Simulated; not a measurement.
# Angle-resolved view of the (210) face of CsCl-type CaCd (slab Ca6Cd5), part 3 of 3

Aim: the bands that angle-resolved photoemission would see on the (210) face of CsCl-type CaCd (slab Ca6Cd5), and the vacuum level.

DFT, PBEsol, plane-wave PAW, default files, scalar-relativistic (the session's first sound run).

So far, work function, upper face (eV): step 3 (relaxing the atoms, PBEsol) 2.87; step 4 (bands by layer, PBEsol) 2.88; step 5 (with spin–orbit coupling, PBEsol spin-orbit) 2.88.

## 6. With LDA (continued)

Peaks of A(k,E) at the labelled points: for each region the eleven nearest the zero at most, each over 6 % of that point's highest, and the highest may be left out; weight and spread sum the levels within three half widths or 0.3 eV, so near peaks share levels. Peaks of the spectral function, the first 40 of 132 rows:

```
point  weight on  E (eV)  A (1/eV)  weight near the peak  rms spread of levels (eV)
    X      total   -1.48      6.55                     1                          0
    X      total   -0.66     12.46                     4                       0.12
    X      total   -0.44     11.79                     5                      0.178
    X      total    -0.2     7.241                     3                      0.114
    X      total    0.18       7.3                     3                      0.109
    X      total     0.4     11.53                     3                      0.109
    X      total    0.76     6.783                     1                          0
    X      total     1.4      13.1                     5                       0.14
    X      total    1.66     16.41                     5                       0.13
    X      total    1.98     9.127                     4                       0.17
    X      total    2.08     10.21                     4                      0.128
    X        top   -1.48     2.821                 0.434                          0
    X        top   -0.66     3.414                 1.266                      0.114
    X        top   -0.44     4.388                 1.612                       0.17
    X        top    -0.2     2.516                 1.093                      0.113
    X        top    0.18     2.378                 1.164                      0.103
    X        top     0.4     4.871                 1.164                      0.103
    X        top    0.76     3.094                 0.462                          0
    X        top     1.4      5.51                 1.977                      0.138
    X        top    1.66     6.526                 2.075                      0.133
    X        top       2     3.312                 1.548                      0.177
    X        top    2.08     3.804                 1.364                      0.121
    X     middle   -1.48     0.906                 0.132                          0
    X     middle   -0.68     5.904                 1.466                      0.119
    X     middle   -0.42     3.182                 1.774                      0.185
    X     middle    -0.2     2.208                 0.812                      0.114
    X     middle    0.18     2.541                 0.671                      0.117
    X     middle    0.42     1.813                 0.671                      0.117
    X     middle    0.76     0.592                 0.075                          0
    X     middle    1.32     2.298                 0.574                      0.056
    X     middle    1.42     2.107                 1.134                      0.155
    X     middle    1.66     3.332                 0.842                      0.117
    X     middle    1.98     2.502                 0.898                      0.132
    Γ      total   -1.82     6.584                     1                          0
    Γ      total   -1.36     6.655                     1                          0
    Γ      total   -1.04     6.677                     1                          0
    Γ      total   -0.56     6.349                     1                          0
    Γ      total     0.2     6.561                     1                          0
    Γ      total    0.64     12.66                     2                      0.008
    Γ      total    1.04     8.134                     4                        0.1
```

From the Fermi level. The planar mean, electrostatic potential by z:

```
z (Å)  planar mean, electrostatic potential (eV)
  0.0                                       3.02
  0.5                                       3.02
  1.0                                       3.02
  1.5                                       3.02
  2.0                                       3.02
  2.5                                       3.02
  3.0                                       3.01
  3.5                                       3.00
  4.0                                       2.96
  4.5                                       2.85
  5.0                                       2.59
  5.5                                       1.99
  6.0                                      0.324
  6.5                                      -2.62
  7.0                                      -4.18
  7.5                                      -4.10
  8.0                                      -5.06
  8.5                                      -4.75
  9.0                                      -3.47
  9.5                                      -3.91
 10.0                                      -4.33
 10.5                                      -3.49
 11.0                                      -3.46
 11.5                                      -4.32
 12.0                                      -3.95
 12.5                                      -3.45
 13.0                                      -4.70
 13.5                                      -5.10
 14.0                                      -4.13
 14.5                                      -4.19
 15.0                                      -2.72
 15.5                                      0.225
 16.0                                       1.96
 16.5                                       2.58
 17.0                                       2.84
 17.5                                       2.95
 18.0                                       3.00
 18.5                                       3.01
 19.0                                       3.02
 19.5                                       3.02
 20.0                                       3.02
 20.5                                       3.02
 21.0                                       3.02
```

Levels are drawn here with a half width of 0.05 eV, so heights of A(k,E) don't compare between steps with other widths.

The two runs compared:

```
                      quantity  this run  base run  difference
work function, upper face (eV)    3.0235    2.8768       0.147
work function, lower face (eV)    3.0235    2.8768       0.147
```

The two runs differ clearly in the work function, upper face: 3.02 eV against 2.88 eV.

## 7. Summary of results

| Property | Result |
| --- | --- |
| work function | 2.88 eV |
| Cd 4d centre of the filled part above −10 eV, from the plotted curve, middle | -8.44 eV |

**Reading.** The Fermi level of the (210) face of CsCl-type CaCd (slab Ca6Cd5) lies 2.88 eV below the vacuum. These regions are too coarse for a count of the upper face's surface states. At 21.2 eV the valence spectrum has its highest listed peak within 10.8 eV at 8.6 eV (Cd 4d). At 1486.7 eV the valence spectrum has its highest listed peak within 13 eV at 8.5 eV (Cd 4d). The shell named is the one with most of the intensity, cross sections included, not always the one with most states there. With spin-orbit coupling on, the work function stays within 0.02 eV. With LDA, the work function moves from 2.88 to 3.02 eV. The structure comes from a computed Materials Project entry, not from a measurement. Semilocal functionals put filled localised shells such as Cd 4d too near the top of the filled states. Small or evenly spaced maxima in the DOS and spectra can be ripples of the k-mesh or the slab's few quantum-well levels. The slab's own atoms span 8.2 Å, so bulk bands appear as a few quantum-well levels, and states of the two faces can mix.

Wall times in the study that this comes from, which may hold more runs than are used here (cutoff 420 eV), all on 4 threads of Arm Neoverse V1, shared host:

| run | level | formula | atoms | k-mesh | wall time |
| --- | --- | --- | --- | --- | --- |
| SCF | PBEsol | CaCd | 2 | 6×6×6 | 0.57 s |
| relaxation of atoms | PBEsol | Ca6Cd5 | 11 | 8×4×1 | 61 s |
| SCF, states at listed k-points and DOS | PBEsol | Ca6Cd5 | 11 | 10×6×1 | 75 s |
| SCF and bands | PBEsol, spin-orbit | Ca6Cd5 | 11 | 10×6×1 | 32 min |
| SCF and states at listed k-points | LDA | Ca6Cd5 | 11 | 10×6×1 | 77 s |

[Logs are printed without paths, hosts, clocks, repeated set-up lines and the standing remarks that a program may print on its own settings, such as how far it seeks lower states.]

[Hosts, paths, dates, database ids (printed as entryN), source tags and the programs' standing remarks are cut or masked in the printed files.]

[Maps of the electrostatic potential energy from the program leave out the sawtooth potential of an applied field or a dipole correction, so their vacuum need not be flat; work functions include it.]
